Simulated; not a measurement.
# Mn3Al10 (P6_3/mmc) as a reference phase

A reference phase for chemical potentials: Mn3Al10 (P6_3/mmc).

Main program and level: unnamed code; plane-wave PAW DFT, r2SCAN; relaxation of a reference phase for chemical potentials; PAW set soft_1.

In doubt: warnings of the run leave room for a lower electronic state, so energies may not be the lowest and differences between runs may mislead.

## 1. The structure

It takes space group P6_3/mmc (No. 194, hexagonal). Conventional cell: a = 7.499 Å, b = 7.499 Å, c = 7.828 Å, α = 90.00°, β = 90.00°, γ = 120.00°. Mn has 10 Al at 2.42 to 2.72 Å and 2 Mn at 2.67 Å nearest. Nearest to Al lie 6 Mn at 2.49 Å and 6 Al at 2.68 Å. Nearest to Al lie 2 Mn at 2.42 Å and 10 Al at 2.77 to 2.95 Å. Al has 10 Al at 2.68 to 2.95 Å and 3 Mn at 2.68 to 2.72 Å nearest. Farther neighbours are not listed.

## 2. Reference phase

Lattice and positions are set free, within the symmetry that the program keeps.

Input file r2scan/input.yaml:

```yaml
crystal:
  lattice:
    - [7.4985769, 0.0, 0.0]
    - [-3.7492885, 6.4939581, 0.0]
    - [0.0, 0.0, 7.8283678]
  atoms:
    - { symbol: Mn, position: [0.11852738, 0.23705476, 0.25], spin: 4.0 }
    - { symbol: Mn, position: [0.88147262, 0.11852738, 0.75], spin: 4.0 }
    - { symbol: Mn, position: [0.23705476, 0.11852738, 0.75], spin: 4.0 }
    - { symbol: Mn, position: [0.76294524, 0.88147262, 0.25], spin: 4.0 }
    - { symbol: Mn, position: [0.11852738, 0.88147262, 0.25], spin: 4.0 }
    - { symbol: Mn, position: [0.88147262, 0.76294524, 0.75], spin: 4.0 }
    - { symbol: Al, position: [0.0, 0.0, 0.0] }
    - { symbol: Al, position: [0.0, 0.0, 0.5] }
    - { symbol: Al, position: [0.45647402, 0.91294803, 0.25] }
    - { symbol: Al, position: [0.54352598, 0.45647402, 0.75] }
    - { symbol: Al, position: [0.91294803, 0.45647402, 0.75] }
    - { symbol: Al, position: [0.08705197, 0.54352598, 0.25] }
    - { symbol: Al, position: [0.45647402, 0.54352598, 0.25] }
    - { symbol: Al, position: [0.54352598, 0.08705197, 0.75] }
    - { symbol: Al, position: [0.20248392, 0.40496783, 0.93725934] }
    - { symbol: Al, position: [0.79751608, 0.20248392, 0.43725934] }
    - { symbol: Al, position: [0.40496783, 0.20248392, 0.43725934] }
    - { symbol: Al, position: [0.59503217, 0.79751608, 0.93725934] }
    - { symbol: Al, position: [0.20248392, 0.79751608, 0.93725934] }
    - { symbol: Al, position: [0.79751608, 0.59503217, 0.06274066] }
    - { symbol: Al, position: [0.79751608, 0.20248392, 0.06274066] }
    - { symbol: Al, position: [0.79751608, 0.59503217, 0.43725934] }
    - { symbol: Al, position: [0.40496783, 0.20248392, 0.06274066] }
    - { symbol: Al, position: [0.59503217, 0.79751608, 0.56274066] }
    - { symbol: Al, position: [0.20248392, 0.40496783, 0.56274066] }
    - { symbol: Al, position: [0.20248392, 0.79751608, 0.56274066] }
magnetization:
  spin_polarized: true
basis:
  ecutwfc: 500
  xc_grid: 2
hamiltonian:
  xc: r2scan
  pseudopotentials: { kind: paw, paw: { folder: soft_1 } }
kpoints:
  mp_grid: { grid: [6, 6, 5] }
scf:
  occupations: { method: fermi_dirac, width: 0.05 }
  max_iter: 150
output:
  forces: true
  stress: true
relax:
  f_tol: 0.01
  max_steps: 60
  cell: {}
checkpoint:
  write: "../r2scan.run"
  compress: false
  write_wavefunctions: false
  write_every: 100000
```

Started as:

```console
$ dft run input.yaml --threads 4 --pin off --max-ram 6594MiB --backend cpu --events-out ev --progress --plain --runs-dir out
```

Numbers of over 12 decimals in the logs are rounded to 6 here.

Log:

```text
[... repeated set-up lines and file paths are left out, and long positions are rounded to six places ...]
Engine: dft, aarch64-unknown-linux-gnu
Pseudopotentials: kind: paw
Pseudopotential: Mn, paw, valence charge 15, recommended cutoff 500 eV (meta_gga), soft_1/Mn.paw
Pseudopotential: Al, paw, valence charge 3, recommended cutoff 500 eV (meta_gga), soft_1/Al.paw
Functional definition: r2SCAN
  parameter k0 = 0.174
  parameter k1 = 0.065
  parameter a1 = 4.9479
  exchange = r2scan_x(k0 = k0, k1 = k1, a1 = a1)
  correlation = r2scan_c
Crystal: 26 atoms, lattice volume = 381.206 Å³
Basis set: ecut = 500 eV, 9695 PW (Γ), exchange–correlation on 120×120×120 points (8 copies of the dense FFT grid, shifted against one another)
Bands: 113, of which v1, the nominal top of the filled ones, is band 75 counted from 1 (74 counted from 0)
Symmetry: 24 space group operations
Space group: P63/mmc (ITA 194), of the structure as read, at distance tolerance 7.3e-5 Å
Magnetic group: BNS 194.263 (UNI 1493), of the structure as read, at distance tolerance 7.3e-5 Å
k-points: 21 of 180
Non-local potential: Mn, projectors of the file, l = 0: 3, l = 1: 2, l = 2: 3, l = 3: 1
Non-local potential: Al, projectors of the file, l = 0: 2, l = 1: 2, l = 2: 1
PAW form: soft (Blöchl's): semilocal exchange-correlation on the pseudo side does not see the compensation charge
PAW frozen core: Mn, regenerated for the run's functional (the file was generated under x = pbe(κ = 0.804, μ = 0.219515), c = pbe(β = 0.066725))
PAW frozen core: Al, regenerated for the run's functional (the file was generated under x = pbe(κ = 0.804, μ = 0.219515), c = pbe(β = 0.066725))
PAW one-centre angular grid: Mn, 590 points (default); XC on 160 Gauss nodes
PAW one-centre angular grid: Al, 302 points (default); XC on 160 Gauss nodes
Initial density: superposition of atomic densities (chi_scale 0.1, normalization cell)
Starting moments: Σ|m| = 24 μB on 6 of 26 sites
Initial wavefunctions: pseudopotential atomic-orbital guess
Functional: x = r2scan, c = r2scan; τ floored in thin density (d = 2e-4 eV/Å³)
SCF iter   1: F=—  HF=-34229.154839 eV  |F-HF|=—  |Δ(HF+E_count)|=         —  Δρ=3.32e-2 (↑3.32e-2 ↓2.87e-2)  dr2=1.06e1  dr2_τ=1.10e-1  dr2_m=2.27e0  M=16.862 μB ∫|m|=22.126 μB  β_m=1.00  ethr=3.10e-3  ⟨swp⟩=6.5  Hψ=20079  notcnv=0  defer=127
Mixer restart at iter 1: flushing history
preconditioner: auto → Kerker (q_TF=auto, 2.336 Å⁻¹)  [metal: Δε(μ)=0.000 eV  Ē_g=7.737 eV  σ=0.050 eV  W_gap=0.00  n_scr=82 (ndim 8)  ℏωp=19.2 eV  f_vac=0.000  D(μ)=10.77/eV (n_scr^D=70)]
spin=Collinear: Kerker preconditioning applied to the charge; magnetization (m = ρ↑ − ρ↓) channel mixes plain (no charge-response kernel on spin).
SCF iter   2: F=—  HF=-34231.398588 eV  |F-HF|=—  |Δ(HF+E_count)|=    2.24e0  Δρ=1.73e-2 (↑1.35e-2 ↓1.73e-2)  dr2=1.07e1  dr2_τ=7.89e-3  dr2_m=5.66e-2  M=15.316 μB ∫|m|=22.409 μB  β_m=1.00  ethr=3.10e-3  ⟨swp⟩=2.5  Hψ=8861  notcnv=0  defer=815  κ⁻¹=1.0e0(r=1)
SCF iter   3: F=—  HF=-34233.529497 eV  |F-HF|=—  |Δ(HF+E_count)|=    2.13e0  Δρ=1.63e-2 (↑1.20e-2 ↓1.63e-2)  dr2=9.82e0  dr2_τ=6.75e-3  dr2_m=6.97e-2  M=14.645 μB ∫|m|=22.084 μB  β_m=1.00  ethr=3.10e-3  ⟨swp⟩=2.0  Hψ=5396  notcnv=0  defer=816  κ⁻¹=3.3e-2(r=2)
SCF iter   4: F=—  HF=-34237.084780 eV  |F-HF|=—  |Δ(HF+E_count)|=    3.56e0  Δρ=9.71e-3 (↑6.99e-3 ↓9.71e-3)  dr2=3.93e0  dr2_τ=2.35e-3  dr2_m=6.60e-2  M=12.757 μB ∫|m|=19.767 μB  β_m=1.00  ethr=3.10e-3  ⟨swp⟩=2.8  Hψ=7444  notcnv=0  defer=834  κ⁻¹=1.9e-2(r=3)
SCF iter   5: F=—  HF=-34235.603790 eV  |F-HF|=—  |Δ(HF+E_count)|=    1.48e0  Δρ=8.03e-3 (↑8.03e-3 ↓6.37e-3)  dr2=3.72e-1  dr2_τ=6.13e-3  dr2_m=9.61e-3  M=11.139 μB ∫|m|=16.812 μB  β_m=1.00  ethr=2.62e-3  ⟨swp⟩=2.5  Hψ=7815  notcnv=0  defer=899  κ⁻¹=1.4e-3(r=4)
SCF iter   6: F=—  HF=-34237.003215 eV  |F-HF|=—  |Δ(HF+E_count)|=    1.40e0  Δρ=3.36e-3 (↑2.76e-3 ↓3.36e-3)  dr2=8.65e-2  dr2_τ=1.20e-3  dr2_m=5.38e-3  M=10.907 μB ∫|m|=16.548 μB  β_m=1.00  ethr=2.48e-4  ⟨swp⟩=2.3  Hψ=8893  notcnv=0  defer=912  κ⁻¹=5.2e-4(r=5)
SCF iter   7: F=—  HF=-34237.480963 eV  |F-HF|=—  |Δ(HF+E_count)|=         —  Δρ=6.48e-3 (↑6.48e-3 ↓3.22e-3)  dr2=5.89e-2  dr2_τ=1.26e-3  dr2_m=7.64e-2  M=10.856 μB ∫|m|=16.183 μB  β_m=1.00  ethr=5.77e-5  ⟨swp⟩=2.1  Hψ=8086  notcnv=0  defer=911
Mixer restart at iter 7: flushing history
SCF iter   8: F=—  HF=-34237.464387 eV  |F-HF|=—  |Δ(HF+E_count)|=   1.66e-2  Δρ=2.97e-3 (↑2.97e-3 ↓1.15e-3)  dr2=3.93e-2  dr2_τ=3.19e-4  dr2_m=7.96e-3  M=10.786 μB ∫|m|=15.911 μB  β_m=1.00  ethr=3.92e-5  ⟨swp⟩=1.6  Hψ=6731  notcnv=0  defer=901  κ⁻¹=1.0e0(r=1)
SCF iter   9: F=—  HF=-34237.491589 eV  |F-HF|=—  |Δ(HF+E_count)|=   2.72e-2  Δρ=1.10e-3 (↑1.10e-3 ↓9.18e-4)  dr2=1.46e-2  dr2_τ=6.04e-5  dr2_m=1.11e-4  M=10.730 μB ∫|m|=15.693 μB  β_m=1.00  ethr=2.62e-5  ⟨swp⟩=1.5  Hψ=5839  notcnv=0  defer=900  κ⁻¹=6.3e-2(r=2)
SCF iter  10: F=—  HF=-34237.531776 eV  |F-HF|=—  |Δ(HF+E_count)|=   4.02e-2  Δρ=3.75e-4 (↑3.75e-4 ↓3.49e-4)  dr2=1.12e-3  dr2_τ=1.11e-5  dr2_m=2.97e-5  M=10.671 μB ∫|m|=15.516 μB  β_m=1.00  ethr=9.72e-6  ⟨swp⟩=2.0  Hψ=8175  notcnv=0  defer=901  κ⁻¹=2.8e-3(r=3)
SCF iter  11: F=—  HF=-34237.534749 eV  |F-HF|=—  |Δ(HF+E_count)|=   2.97e-3  Δρ=3.09e-4 (↑1.86e-4 ↓3.09e-4)  dr2=6.03e-4  dr2_τ=4.70e-6  dr2_m=2.89e-5  M=10.656 μB ∫|m|=15.500 μB  β_m=1.00  ethr=7.44e-7  ⟨swp⟩=2.0  Hψ=8111  notcnv=0  defer=899  κ⁻¹=8.9e-4(r=4)
SCF iter  12: F=—  HF=-34237.535831 eV  |F-HF|=—  |Δ(HF+E_count)|=   1.08e-3  Δρ=2.02e-4 (↑1.12e-4 ↓2.02e-4)  dr2=4.54e-4  dr2_τ=1.05e-6  dr2_m=2.04e-5  M=10.643 μB ∫|m|=15.481 μB  β_m=1.00  ethr=4.02e-7  ⟨swp⟩=2.1  Hψ=6567  notcnv=0  defer=899  κ⁻¹=1.3e-4(r=5)
SCF iter  13: F=—  HF=-34237.535968 eV  |F-HF|=—  |Δ(HF+E_count)|=   1.37e-4  Δρ=1.44e-4 (↑1.08e-4 ↓1.44e-4)  dr2=3.15e-4  dr2_τ=3.87e-7  dr2_m=1.03e-5  M=10.638 μB ∫|m|=15.470 μB  β_m=1.00  ethr=3.03e-7  ⟨swp⟩=1.0  Hψ=4746  notcnv=0  defer=899  κ⁻¹=1.3e-4(r=6)
SCF iter  14: F=—  HF=-34237.536699 eV  |F-HF|=—  |Δ(HF+E_count)|=   7.31e-4  Δρ=7.31e-5 (↑6.23e-5 ↓7.31e-5)  dr2=7.06e-6  dr2_τ=2.58e-7  dr2_m=1.45e-5  M=10.617 μB ∫|m|=15.412 μB  β_m=1.00  ethr=2.10e-7  ⟨swp⟩=2.0  Hψ=7927  notcnv=0  defer=899  κ⁻¹=1.3e-5(r=7)
SCF iter  15: F=—  HF=-34237.536707 eV  |F-HF|=—  |Δ(HF+E_count)|=   7.70e-6  Δρ=2.29e-5 (↑2.29e-5 ↓2.29e-5)  dr2=5.86e-6  dr2_τ=1.61e-8  dr2_m=5.03e-7  M=10.622 μB ∫|m|=15.425 μB  β_m=1.00  ethr=4.71e-9  ⟨swp⟩=2.0  Hψ=8040  notcnv=0  defer=899  κ⁻¹=4.0e-6(r=8)
[...]
SCF iter   8: F=—  HF=-34237.537920 eV  |F-HF|=—  |Δ(HF+E_count)|=   1.27e-9  Δρ=1.04e-6 (↑6.78e-7 ↓1.04e-6)  dr2=2.02e-8  dr2_τ=9.03e-11  dr2_m=3.59e-10  M=10.635 μB ∫|m|=15.471 μB  β_m=1.00  ethr=1.32e-11  ⟨swp⟩=1.0  Hψ=4746  notcnv=0  κ⁻¹=1.1e-7(r=7)
SCF iter   9: F=—  HF=-34237.537920 eV  |F-HF|=—  |Δ(HF+E_count)|=   2.60e-9  Δρ=1.03e-6 (↑6.87e-7 ↓1.03e-6)  dr2=1.97e-8  dr2_τ=8.96e-11  dr2_m=3.28e-10  M=10.635 μB ∫|m|=15.471 μB  β_m=1.00  ethr=1.32e-11  ⟨swp⟩=1.0  Hψ=4746  notcnv=0  κ⁻¹=3.3e-8(r=8)
SCF iter  10: F=—  HF=-34237.537920 eV  |F-HF|=—  |Δ(HF+E_count)|=   9.23e-9  Δρ=6.24e-7 (↑4.62e-7 ↓6.24e-7)  dr2=7.48e-9  dr2_τ=3.31e-11  dr2_m=9.18e-11  M=10.635 μB ∫|m|=15.471 μB  β_m=1.00  ethr=1.31e-11  ⟨swp⟩=1.0  Hψ=4746  notcnv=0  κ⁻¹=7.3e-7(r=8)
SCF iter  11: F=—  HF=-34237.537920 eV  |F-HF|=—  |Δ(HF+E_count)|=   4.01e-9  Δρ=7.28e-8 (↑7.28e-8 ↓4.81e-8)  dr2=2.89e-11  dr2_τ=3.83e-13  dr2_m=3.10e-12  M=10.635 μB ∫|m|=15.471 μB  β_m=1.00  ethr=4.99e-12  ⟨swp⟩=2.0  Hψ=6052  notcnv=0  κ⁻¹=2.3e-6(r=8)
SCF iter  12: F=—  HF=-34237.537920 eV  |F-HF|=—  |Δ(HF+E_count)|=  8.73e-11  Δρ=3.15e-8 (↑3.15e-8 ↓2.35e-8)  dr2=7.69e-12  dr2_τ=1.11e-13  dr2_m=2.66e-13  M=10.635 μB ∫|m|=15.471 μB  β_m=1.00  ethr=1.00e-12  ⟨swp⟩=1.0  Hψ=4746  notcnv=0  κ⁻¹=2.2e-6(r=8)
SCF iter  13: F=-34237.537920 eV  HF=-34237.537920 eV  |F-HF|=2.91e-11  |Δ(HF+E_count)|=  2.91e-11  Δρ=5.78e-8 (↑3.87e-8 ↓5.78e-8)  dr2=4.90e-11  dr2_τ=1.54e-13  dr2_m=5.38e-13  M=10.635 μB ∫|m|=15.471 μB  ethr=1.00e-12  ⟨swp⟩=2.0  Hψ=12223  notcnv=0
SCF 3 converged in 13 iterations: F = -34237.537920 eV  dr2 = 4.90e-11
relax step   3: F+E_penalty+E_count = -34237.53791968 eV  Δ(F+E_penalty+E_count) = -1.981e-4 eV  max|allowed force component| = 8.030e-3 eV/Å  Δτ_max = 0.0000 Å  P = -0.009 GPa  Ω = 382.207 Å³  stress off target by 2.39e-2 GPa  SCF on the basis re-selected at this cell (its energy is not comparable with the rows above)  (13 SCF iters)
basis re-selected at this cell: Δ(F+E_penalty+E_count) = -1.981e-4 eV, ΔP = +0.000 GPa vs the last step (what re-selecting the basis moved, of the pressure what is left beyond the Pulay correction that the steps carried, after the strain that the cell walked [...]
WARN: an SCF from antiferromagnetic starting moments (-4.00, 4.00, 4.00, -4.00, -4.00, 4.00, 0.00, 0.00, 0.00, 0.00, 0.00, 0.00, 0.00, 0.00, 0.00, 0.00, 0.00, 0.00, 0.00, 0.00, 0.00, 0.00, 0.00, 0.00, 0.00, 0.00 Bohr magnetons, atom by atom) was not made, by [...]
SCF converged after 13 iterations
Stability not checked: this state was not tested for a lower state beside it, because the mixer in use, unlike msr1, does not test its closes by its own steps (another_mixer; see scf.mixing.algorithm and scf.lower_state_search)
Magnetization: 10.6354 μB (80.3177 up, 69.6823 down)
Absolute magnetization: 15.4744 μB (∫|ρ↑−ρ↓|, with the PAW one-centre terms)
Spin contamination: 1.4116 ħ² per cell (⟨S²⟩ above its minimum at these occupations)
Per-site moments (μB) at R_I (Å): [(2.034046, 1.001015), (2.034046, 1.001015), (2.034046, 1.001015), [... 23 left out ...]
Free energy (F): -34237.537920 eV
Harris-Foulkes:  -34237.537920 eV  (|F-HF|=2.91e-11)
Internal energy: -34237.469812 eV  (E = F + TS)
E sigma→0 (E₀):  -34237.503866 eV
Entropy (-TS):   -0.068108 eV (-2.620 meV/atom)
Fermi energy:    10.139693 eV
--- Per-component energies (eV) ---
  E_band       = -1619.937837
  E_kinetic    = 2403.792281
  E_local      = -21132.557163  (includes V_loc(G=0)·N_el)
  E_nonlocal   = 2952.811810
  E_hartree    = 8960.985189
  E_xc         = -1338.893588
  E_vxc        = -1571.842065  (∫ρ·V_xc dr)
  E_paw        = -17538.079530  (= ΣΔE_a)
  E_vpaw       = -2286.879183  (= ΣTr[D̂ρ^β])
  E_aug_tail   = 0.000490  (compensation charges beyond the density's cutoff)
  E_vtau       = 92.764298  (kinetic-family band-sum trace: ∫τ·v_τ [+ j·A + Jᵃ·Aᵃ] dr)
  E_ewald      = -8542.628886
  E_core_change = -2.900416  (= ΣΔE_core)
  E_smearing   = -0.068108  (= −TS)
  E_closure    = -0.000000  (closes the sum)
  Σ components = -34237.537920   (vs F -34237.537920, Δ=0.00e0)
--- Forces (eV/Å), atoms counted from 1 ---
  atom   1  Mn     0.00000000    -0.00068172     0.00000000
  atom   2  Mn     0.00059038    -0.00034086     0.00000000
  atom   3  Mn    -0.00059038    -0.00034086     0.00000000
  atom   4  Mn     0.00059038     0.00034086     0.00000000
  atom   5  Mn    -0.00059038     0.00034086     0.00000000
  atom   6  Mn    -0.00000000     0.00068172     0.00000000
  atom   7  Al    -0.00000000     0.00000000     0.00000000
  atom   8  Al    -0.00000000    -0.00000000     0.00000000
  atom   9  Al    -0.00000000     0.00113388     0.00000000
  atom  10  Al    -0.00098197     0.00056694     0.00000000
  atom  11  Al     0.00098197     0.00056694     0.00000000
  atom  12  Al    -0.00098197    -0.00056694     0.00000000
  atom  13  Al     0.00098197    -0.00056694     0.00000000
  atom  14  Al     0.00000000    -0.00113388     0.00000000
  atom  15  Al    -0.00000000     0.00803044     0.00019876
  atom  16  Al    -0.00695457     0.00401522     0.00019876
  atom  17  Al     0.00695457     0.00401522     0.00019876
  atom  18  Al    -0.00695457    -0.00401522     0.00019876
  atom  19  Al     0.00695457    -0.00401522     0.00019876
  atom  20  Al     0.00000000    -0.00803044    -0.00019876
  atom  21  Al    -0.00695457     0.00401522    -0.00019876
  atom  22  Al     0.00000000    -0.00803044     0.00019876
  atom  23  Al     0.00695457     0.00401522    -0.00019876
  atom  24  Al    -0.00695457    -0.00401522    -0.00019876
  atom  25  Al    -0.00000000     0.00803044    -0.00019876
  atom  26  Al     0.00695457    -0.00401522    -0.00019876
  max |Σ_I F_I| component: 9.54e-18 eV/Å
--- Stress (GPa, compression-positive) ---
       -0.001833       0.000000       0.000000
        0.000000      -0.001833       0.000000
        0.000000       0.000000      -0.023903
  P = ⅓ Tr σ = -0.0092 GPa (-0.092 kbar)
--- Relaxed structure (2 steps of the walk, 2 accepted, 1 SCFs on fresh bases) ---
  F+E_penalty+E_count = -34237.53791968 eV   max|allowed force component| = 8.030e-3 eV/Å   (the final SCF, on the basis selected at the relaxed cell)
  cell:  # Å, volume = 382.2072 Å³
    - [7.503243, 2.8885478478657942e-8, 0.0]
    - [-3.751622, 6.497999, 0.0]
    - [0.0, 0.0, 7.839171]
  atoms:
    - { symbol: Mn, position: [0.118509, 0.237019, 0.250000] }
    - { symbol: Mn, position: [0.881491, 0.118509, 0.750000] }
    - { symbol: Mn, position: [0.237019, 0.118509, 0.750000] }
    - { symbol: Mn, position: [0.762981, 0.881491, 0.250000] }
    - { symbol: Mn, position: [0.118509, 0.881491, 0.250000] }
    - { symbol: Mn, position: [0.881491, 0.762981, 0.750000] }
    - { symbol: Al, position: [0, 0, 0] }
    - { symbol: Al, position: [0, 0, 0.500000] }
    - { symbol: Al, position: [0.456713, 0.913425, 0.250000] }
    - { symbol: Al, position: [0.543287, 0.456713, 0.750000] }
    - { symbol: Al, position: [0.913425, 0.456713, 0.750000] }
    - { symbol: Al, position: [0.086575, 0.543287, 0.250000] }
    - { symbol: Al, position: [0.456713, 0.543287, 0.250000] }
    - { symbol: Al, position: [0.543287, 0.086575, 0.750000] }
    - { symbol: Al, position: [0.202239, 0.404478, 0.937370] }
    - { symbol: Al, position: [0.797761, 0.202239, 0.437370] }
    - { symbol: Al, position: [0.404478, 0.202239, 0.437370] }
    - { symbol: Al, position: [0.595522, 0.797761, 0.937370] }
    - { symbol: Al, position: [0.202239, 0.797761, 0.937370] }
    - { symbol: Al, position: [0.797761, 0.595522, 0.062630] }
    - { symbol: Al, position: [0.797761, 0.202239, 0.062630] }
    - { symbol: Al, position: [0.797761, 0.595522, 0.437370] }
    - { symbol: Al, position: [0.404478, 0.202239, 0.062630] }
    - { symbol: Al, position: [0.595522, 0.797761, 0.562630] }
    - { symbol: Al, position: [0.202239, 0.404478, 0.562630] }
    - { symbol: Al, position: [0.202239, 0.797761, 0.562630] }
```

Wall time 4.4 min (4 threads of Arm Neoverse V2, shared host); peak memory 2.8 GiB.

The steps of the relaxation:

```
step  energy less that of the first step (eV)  largest force component (eV/Å)  pressure (GPa)  volume (Å³)
   1                                   0.0000                          0.0270            0.25       381.21
   2                                  -0.0010                          0.0080           -0.01       382.21
  3*                                  -0.0012                          0.0080           -0.01       382.21
```

Relaxation steps marked * repeat the geometry before them on a plane-wave basis chosen anew for their cell, so energy and pressure can jump there.

Forces are held to the 24 operations that the run works with; a distortion that breaks them can't arise in this run.

```
conventional cell, symmetrised  before  after  change
                         a (Å)   7.499  7.503  +0.1 %
                         b (Å)   7.499  7.503  +0.1 %
                         c (Å)   7.828  7.839  +0.1 %
              volume (Å³/atom)   14.66  14.70  +0.3 %
```

The relaxed structure:

```xyz
26
Lattice="7.5032 0.0000 0.0000 -3.7516 6.4980 0.0000 0.0000 0.0000 7.8392" Properties=species:S:1:pos:R:3 pbc="T T T"
Mn    0.0000    1.5401    1.9598
Mn    6.1694    0.7701    5.8794
Mn    1.3338    0.7701    5.8794
Mn    2.4178    5.7279    1.9598
Mn   -2.4178    5.7279    1.9598
Mn    3.7516    4.9579    5.8794
Al    0.0000    0.0000    0.0000
Al    0.0000    0.0000    3.9196
Al    0.0000    5.9354    1.9598
Al    2.3630    2.9677    5.8794
Al    5.1402    2.9677    5.8794
Al   -1.3886    3.5303    1.9598
Al    1.3886    3.5303    1.9598
Al    3.7516    0.5626    5.8794
Al    0.0000    2.6283    7.3482
Al    5.2271    1.3141    3.4286
Al    2.2762    1.3141    3.4286
Al    1.4755    5.1839    7.3482
Al   -1.4755    5.1839    7.3482
Al    3.7516    3.8697    0.4910
Al    5.2271    1.3141    0.4910
Al    3.7516    3.8697    3.4286
Al    2.2762    1.3141    0.4910
Al    1.4755    5.1839    4.4106
Al    0.0000    2.6283    4.4106
Al   -1.4755    5.1839    4.4106
```

This step gave:

```
total moment                          : 10.64 μB
integral of the absolute spin density : 15.47 μB
spin contamination                    : 1.412
energy per atom on the program's zero : -1316.8271 eV
```

Site moment by element, in μB:

| element | atoms | mean | spread (r.m.s.) | least | largest |
| --- | --- | --- | --- | --- | --- |
| Mn | 6 | 2.03 | 0.00 | 2.03 | 2.03 |
| Al | 20 | -0.06 | 0.00 | -0.07 | -0.06 |

The atoms farthest from the mean of their element:

```
atom        x, y, z (Å)  site moment (μB)
Al14   3.75, 0.56, 5.88             -0.06
 Al9   0.00, 5.94, 1.96             -0.06
Al11   5.14, 2.97, 5.88             -0.06
Al12  -1.39, 3.53, 1.96             -0.06
Al13   1.39, 3.53, 1.96             -0.06
Al10   2.36, 2.97, 5.88             -0.06
 Al8   0.00, 0.00, 3.92             -0.07
 Al7   0.00, 0.00, 0.00             -0.07
```

## 3. What came out

```json
{
  "formation energy from Mn (gamma-Mn, layered antiferromagnet) and Al (fcc)": "-0.209 eV/atom",
  "volume per atom, start and end": "14.66 and 14.70 Å³",
  "cell vectors at the end, lengths": "7.503, 7.503, 7.839 Å",
  "total moment per atom": "0.41 μB"
}
```

In words: The cell grew by 0.3 % in volume. The energy per atom is on the program's own zero and has a meaning only in differences between runs alike. One magnetic start was tried, so a lower magnetic order may exist.

[Logs are printed without paths, hosts, clocks, repeated set-up lines and the standing remarks that a program may print on its own settings, such as how far it seeks lower states.]

[Elemental Th, Pa, Ac and Ra were run at their measured lattice, without relaxation.]

[Hosts, paths, dates, database ids (printed as entryN), source tags and the programs' standing remarks are cut or masked in the printed files.]
